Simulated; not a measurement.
# H_i (bond centre, by O) in ZnO (P6_3mc), charge +1, part 2 of 2

One charge state (+1) of a hydrogen interstitial in ZnO (P6_3mc), run in a cell of 72 host atoms with 1 H put in.

Plane-wave PAW DFT, r2SCAN; relaxation and single points of a defect supercell at fixed charge in a uniform background.

So far: Starting point; Geometry, r2SCAN.

## Step 3: Single point on the relaxed structure

Level of this step: plane-wave PAW DFT, r2SCAN; single point of a charged defect supercell on the structure relaxed with r2SCAN; PAW set soft_1.

Defect states can disperse in a cell of this size, so the energy is taken again at a 2×2×2 shifted mesh, on the relaxed structure. This run also reports how far each state near the gap is spread.

The sampling is now a 2×2×2 shifted mesh.

qp1.point/input.yaml

```yaml
crystal:
  checkpoint: "../qp1.relax.run"
  host: checkpoint
total_charge: 1
basis:
  ecutwfc: 500
  xc_grid: 2
hamiltonian:
  xc: r2scan
  pseudopotentials: { kind: paw, paw: { folder: soft_1 } }
kpoints:
  mp_grid: { grid: [2, 2, 2], shift: [0.5, 0.5, 0.5] }
scf:
  occupations: { method: fermi_dirac, width: 0.01 }
  max_iter: 60
output:
  forces: true
  eigenvalues: true
  charged_corrections:
    epsilon: [5.3, 5.3, 5.34]
    static_epsilon: [10.07, 10.07, 10.93]
    defect_position: [0.5, 0.333333, 0.470078]
  eigenstates: { localisation: true }
  populations: true
  band_densities: [{ bands: [v1, v1] }, { bands: [c1, c1] }]
  write_density: true
  write_potential: true
  volumetric_format: npy
  elf: true
checkpoint:
  read: "../qp1.relax.run"
  write: "../qp1.point.run"
  compress: false
  write_wavefunctions: false
  write_every: 100000
```

Started as:

```
dft run input.yaml --threads 8 --pin off --max-ram 15073MiB --backend cpu --events-out ev --progress --plain --runs-dir out
```

Numbers of over 12 decimals in the logs are rounded to 6 here.

The program printed:

```text
[...]
crystal.checkpoint: the structure is that of <dir>, a `relax` run, at its step 13: its result, under r2scan at a charge of 1 e; 73 atoms read, 0 with a starting moment; crystal.structure_sha256 for this input is
[...]
Crystal: 73 atoms, lattice volume = 850.248 Å³
Basis set: ecut = 500 eV, 21561 PW (Γ), exchange–correlation on 144×144×160 points (8 copies of the dense FFT grid, shifted against one another)
Bands: 397, of which v1, the nominal top of the filled ones, is band 324 counted from 1 (323 counted from 0)
Symmetry: 1 space group operations
[...]
k-points: 4 of 8 (time reversal used)
[...]
SCF iter   7: F=-140241.158049 eV  HF=-140241.158049 eV  |F-HF|=5.01e-8  |Δ(HF+E_count)|=   7.21e-8  Δρ=3.65e-6  dr2=9.86e-8  dr2_τ=4.41e-9  ethr=1.54e-11  ⟨swp⟩=7.0  Hψ=11960  notcnv=0
SCF 1 converged in 7 iterations: F = -140241.158049 eV  dr2 = 9.86e-8
[...]
SCF converged after 7 iterations
Free energy (F): -140241.158049 eV
[...]
Internal energy: -140241.158049 eV  (E = F + TS)
E sigma→0 (E₀):  -140241.158049 eV
Fermi energy:    7.906682 eV
[...]
--- Forces (eV/Å), atoms counted from 1 ---
  atom   1  Zn    -0.01447400     0.00748584     0.01539915
  atom   2  Zn     0.00957692    -0.00407744     0.00066589
  atom   3  O      0.01040751     0.00280195    -0.00440515
  [... 23 atoms left out ...]
  atom  27  O     -0.00664046    -0.00854553    -0.01005325
  atom  28  O      0.00160761     0.00476008    -0.00384247
  [... 1 atom left out ...]
  atom  30  Zn     0.00349676     0.00048231     0.00936191
  [... 1 atom left out ...]
  atom  32  O      0.00599884    -0.01404386     0.00340816
  atom  33  Zn    -0.00682516    -0.00325068    -0.00373815
  [... 1 atom left out ...]
  atom  35  O     -0.01618533    -0.05649123    -0.01437806
  [... 2 atoms left out ...]
  atom  38  Zn     0.00708203    -0.00623779     0.02072202
  [... 23 atoms left out ...]
  atom  62  Zn     0.00846703    -0.00234024     0.01861744
  [... 10 atoms left out ...]
  atom  73  H      0.01016736     0.05889138    -0.00998104
  max |Σ_I F_I| component: 1.16e-3 eV/Å
[...]
F Makov-Payne    = n/a  (the rows are of the electrons' constant alone; dft place-levels tells what screens the charge)
[...]
--- Band table (eV) ---
[...]
[... further k-points left out ...]
--- Löwdin populations: 73 sites ---
  site symbol       q [e]
     0     Zn     10.5108
     1     Zn     10.5138
     2      O      7.2942
  [... 23 atoms left out ...]
    26      O      7.2965
    27      O      7.3105
  [... 1 atom left out ...]
    29     Zn     10.5529
  [... 1 atom left out ...]
    31      O      7.3006
    32     Zn     10.5135
  [... 1 atom left out ...]
    34      O      7.0139
  [... 2 atoms left out ...]
    37     Zn     10.5099
  [... 23 atoms left out ...]
    61     Zn     10.5092
  [... 10 atoms left out ...]
    72      H      0.6744
  spilling = 0.009118 (of n_electrons = 648.000000)
--- Band densities, each state counted as filled ---
  window                                       electrons  max residual (eV)  cut levels
  bands: [v1, v1]                               2.000000             1.9e-9           0
  bands: [c1, c1]                               2.000000             5.7e-5           0
```

The job ended after 2.1 min (8 threads of Arm Neoverse V1, shared host; peak memory 7.6 GiB).

Under r2SCAN at a 2×2×2 shifted mesh the largest force component on this structure is 0.06 eV/Å.

From eigenstates.tsv, first k-point; energies on the run's zero. The participation number counts the atoms that a state is spread over, of 73; bands count from 0.

| spin | band | energy (eV) | occupation | participation | largest share on | share |
| --- | --- | --- | --- | --- | --- | --- |
| both | 318 | 6.473 | 2.00 | 52.0 | O12 | 0.04 |
| both | 319 | 6.537 | 2.00 | 48.3 | O43 | 0.03 |
| both | 320 | 6.546 | 2.00 | 52.0 | O15 | 0.04 |
| both | 321 | 6.554 | 2.00 | 54.9 | O31 | 0.04 |
| both | 322 | 6.680 | 2.00 | 57.9 | O51 | 0.03 |
| both | 323 | 6.763 | 2.00 | 54.0 | O23 | 0.03 |
| both | 324 | 9.513 | 0.00 | 70.4 | Zn30 | 0.03 |
| both | 325 | 10.317 | 0.00 | 53.1 | Zn30 | 0.05 |
| both | 326 | 10.449 | 0.00 | 59.7 | Zn45 | 0.03 |
| both | 327 | 10.671 | 0.00 | 69.3 | O28 | 0.02 |
| both | 328 | 11.274 | 0.00 | 55.9 | Zn30 | 0.03 |

Under r2SCAN at the first k-point of a 2×2×2 shifted mesh, the highest filled state is spread over 54 of 73 atoms, and the lowest empty one, 2.75 eV above it, is spread over 70 of 73 atoms.

Valence electrons by atom (Löwdin), nearest atoms first, with the excess over far atoms of the same element, which can also hold differences between inequivalent host sites (the log counts sites from 0):

| atom | distance from the centre (Å) | electrons | excess |
| --- | --- | --- | --- |
| H73 | 0.45 | 0.674 | - |
| O35 | 1.20 | 7.014 | -0.297 |
| Zn30 | 1.70 | 10.553 | 0.038 |
| O3 | 2.50 | 7.294 | -0.017 |
| O27 | 2.51 | 7.296 | -0.015 |
| Zn62 | 2.55 | 10.509 | -0.005 |
| Zn38 | 2.58 | 10.510 | -0.005 |
| O32 | 2.60 | 7.301 | -0.011 |

Smooth density of the highest filled band in the ab plane at fractional z = 0.470, through the centre, with atoms of O and Zn and H within 0.45 Å of it.

Values in units of 1e-3 Å⁻³, 13 rows by 16 columns, each cell a mean:
```
0.0 0.3 0.8 0.1 0.1 0.1 0.1 0.8 0.2 0.0 0.1 0.1 1.9 1.6 0.1 0.1
0.4 5.0 3.0 1.3 2.5 0.8 2.9 5.3 0.6 1.3 1.2 1.4 8.6 2.2 1.6 0.8
0.3 0.6 2.3 7.6 6.9 0.9 0.5 0.9 3.3 6.5 2.5 0.3 0.6 4.3 5.9 2.2
0.1 0.5 3.6 5.7 2.1 0.2 0.2 1.7 4.0 2.4 0.4 0.1 0.7 2.9 4.1 1.0
0.0 0.2 0.9 0.3 0.1 0.0 0.1 0.7 0.3 0.2 0.0 0.1 0.3 0.7 0.2 0.1
0.3 4.6 4.8 0.3 1.0 0.4 2.2 3.4 0.2 0.1 0.1 0.2 3.7 2.3 0.6 0.9
0.4 1.6 1.3 4.9 5.7 0.9 0.7 0.3 0.5 0.6 0.3 0.1 1.0 2.1 6.5 3.2
0.1 0.3 3.6 6.7 2.9 0.4 0.0 0.1 0.2 0.3 0.1 0.1 0.8 5.1 6.0 1.6
0.0 0.3 1.2 1.1 0.3 0.0 0.0 0.0 0.0 0.0 0.0 0.1 0.5 1.4 0.9 0.1
0.2 2.3 3.8 0.1 0.2 0.1 0.0 0.0 0.1 0.2 0.2 0.2 4.2 2.1 0.2 0.4
0.6 3.7 2.0 2.4 1.9 0.5 0.2 0.2 0.8 2.7 1.4 1.0 4.4 1.8 5.2 3.6
0.2 0.2 2.3 5.9 3.0 0.4 0.2 1.0 4.0 5.1 1.2 0.1 0.6 6.2 9.1 3.5
0.0 0.2 1.0 1.7 0.7 0.1 0.1 1.0 1.7 0.7 0.1 0.1 0.9 3.6 3.0 0.5
```
Columns run along a (9.7 Å), rows up along b (9.7 Å). Atoms in or near the plane, at fractional coordinates: O at (0.22, 0.11), Zn at (0.11, 0.22), O at (0.22, 0.44), Zn at (0.11, 0.55), O at (0.22, 0.78), Zn at (0.10, 0.88), O at (0.55, 0.11), Zn at (0.44, 0.56), O at (0.56, 0.78), Zn at (0.44, 0.88), O at (0.89, 0.11), Zn at (0.78, 0.22), O at (0.89, 0.44), Zn at (0.79, 0.56) and more.

Smooth density of the lowest empty band in the ab plane at fractional z = 0.470, through the centre, with atoms of O and Zn and H within 0.45 Å of it.

Ten steps, logarithmic in the rise over the least value, from '0' (0.06 × 1e-2 Å⁻³) to '9' (3.82 × 1e-2 Å⁻³), each cell a mean:
```
343213444443213443333112333
343224433343223432332223322
223323110233322100122322100
022212563022211452012201452
133127983133126873133126873
343158861343058851232058850
332146412332046412331156412
332111233432001123332111123
333213443333113333333212333
333223332332223322233323322
123322110123322000122322110
022212552022101441012212552
133226873133116761133226873
333148851343036630343058850
332046512333002113332056512
332011123444443333332011123
333213443445555443333212333
233324432345655422333323322
123323100245553100223322100
022221563144432552122212453
134326995355448973243226873
343258972565279952343158861
343247623553167513432156412
433111135543011134432000123
```
Columns run along a (9.7 Å), rows up along b (9.7 Å). Atoms in or near the plane, at fractional coordinates: O at (0.22, 0.11), Zn at (0.11, 0.22), O at (0.22, 0.44), Zn at (0.11, 0.55), O at (0.22, 0.78), Zn at (0.10, 0.88), O at (0.55, 0.11), Zn at (0.44, 0.56), O at (0.56, 0.78), Zn at (0.44, 0.88), O at (0.89, 0.11), Zn at (0.78, 0.22), O at (0.89, 0.44), Zn at (0.79, 0.56) and more.

Electrostatic potential energy in the ab plane at fractional z = 0.470, through the centre, with atoms of O and Zn and H within 0.45 Å of it. With pseudopotentials it is smooth inside the atoms' cores, unlike the true potential.

Ten even steps from '_' (-49 eV) to '@' (11 eV), each cell a mean:
```
@@@@%%****##@@@@@@@@@@%%****##@@@@@@@@@@%%++==**@@@@@@
@@##--..::**@@@@@@@@%%==....++%%@@@@@@##--__..++%%@@@@
%%--____::##@@@@@@%%==____..**@@@@@@%%==____::**@@@@@@
**::__::**%%####%%##--__..++%%####%%##--..::**%%####@@
##++++##%%++--==%%%%++==**%%++--==%%%%****##%%++--==%%
@@%%@@@@**----**@@@@%%@@@@##----**@@@@@@@@@@**----**@@
@@@@@@@@##++##@@@@@@@@@@@@##++##@@@@@@@@@@@@##++##@@@@
@@@@@@@@%%%%@@@@@@@@@@@@@@%%%%@@@@@@@@@@@@@@%%%%@@@@@@
@@@@%%**++**@@@@@@@@@@##++==##@@@@@@@@@@%%**==**%%@@@@
@@##--....++@@@@@@@@**::__::**@@@@@@@@%%==....==%%@@@@
%%==____::##@@@@@@%%--____--##@@@@@@%%++..__..**@@@@@@
##--..::++%%####%%##--..--##%%****%%%%==..::++%%####@@
%%**++##%%++--==%%%%****%%%%++--++%%%%##**##%%++--==%%
@@@@@@@@##----**@@@@@@@@@@%%++++%%@@@@@@@@@@**----**@@
@@@@@@@@##++##@@@@@@@@@@@@%%##%%@@@@@@@@@@@@##++##@@@@
@@@@@@@@%%%%@@@@@@@@@@@@@@##%%@@@@@@@@@@@@@@%%%%@@@@@@
@@@@%%++++**@@@@@@@@@@@@%%%%@@@@@@@@@@@@%%**++**@@@@@@
@@##--....++@@@@@@@@@@@@%%%%@@@@@@@@@@##--....++%%@@@@
%%==____::##@@@@@@@@%%####%%@@@@@@@@%%==____::**@@@@@@
##--..::**%%####%%%%++==++##%%####%%##--..::**%%##**%%
%%****##%%++--==##**----++%%++--==%%%%**++##%%++--==%%
@@@@@@@@**----**%%**++**%%**----**@@@@@@@@@@**----**@@
@@@@@@@@##++##@@@@%%%%@@@@##++**@@@@@@@@@@@@##++##@@@@
@@@@@@@@@@@@@@@@@@@@@@@@@@@@@@@@@@@@@@@@@@@@%%@@@@@@@@
```
Columns run along a (9.7 Å; values clipped at the 3rd and 97th percentile), rows up along b (9.7 Å). Atoms in or near the plane, at fractional coordinates: O at (0.22, 0.11), Zn at (0.11, 0.22), O at (0.22, 0.44), Zn at (0.11, 0.55), O at (0.22, 0.78), Zn at (0.10, 0.88), O at (0.55, 0.11), Zn at (0.44, 0.56), O at (0.56, 0.78), Zn at (0.44, 0.88), O at (0.89, 0.11), Zn at (0.78, 0.22), O at (0.89, 0.44), Zn at (0.79, 0.56) and more.

From the caveats of place-levels on the r2SCAN run of this state at a 2×2×2 shifted mesh, each cut to its opening words:

- charge +1: it parts from the run at its places by a charge that spreads by about 3.3 Å along one vector (1.5 Å or more is wide), by its potential at epsilon [5.3, 5.3, [...]

## Step 4: Summary of results

```json
{"charge": "+1", "total moment": "none, the run has no spin polarisation", "energy gained in the first finished relaxation of this state as set up": "7.95 eV, from the start as set up", "largest displacement from the places given at the start": "0.72 Å", "neighbours of H73": "O 0.97, Zn 2.02, Zn 2.30, Zn 2.52, O 2.56, Zn 2.58 Å", "highest filled state at the first k-point": "spread over 54 of 73 atoms", "lowest empty state at the first k-point": "2.75 eV above it, spread over 70 of 73 atoms"}
```

In words: At charge +1 the cell relaxes by 7.95 eV from its start (a figure that depends in part on that start) in its first finished relaxation; after the last one (r2SCAN) atoms stand up to 0.72 Å from the places given at the start; at the first k-point the highest filled state is spread over 54 of 73 atoms and the lowest empty one lies 2.75 eV above it. place-levels (r2SCAN) holds charge +1 at 0 μB, and puts (+1/0) at 1.26 eV (with band filling) above the valence top, with a gap of 1.23 eV. The energy fell by 7.947 eV from the randomly displaced start; against the sites as typed, Zn30 ends farthest off, by 0.72 Å, once the mean shift is taken out. Against a neutral run at the same places, place-levels reads the difference in charge as wide (3.34 Å where it is widest against the cell, wide from 1.46 Å); the carrier so read can be that of either run. What this leaves open: r2SCAN makes the gap too small and tends to spread out bound carriers.

[Logs are printed without paths, hosts, clocks, repeated set-up lines and the standing remarks that a program may print on its own settings, such as how far it seeks lower states.]

[Hosts, paths, dates, database ids (printed as entryN), source tags and the programs' standing remarks are cut or masked in the printed files.]

[A defect's name tells the site on which it was built; relaxed atoms can leave that site.]

[For some hosts the program warned that the k-mesh of the response run may be too coarse for force constants and the static dielectric constant; such warnings are not shown here.]
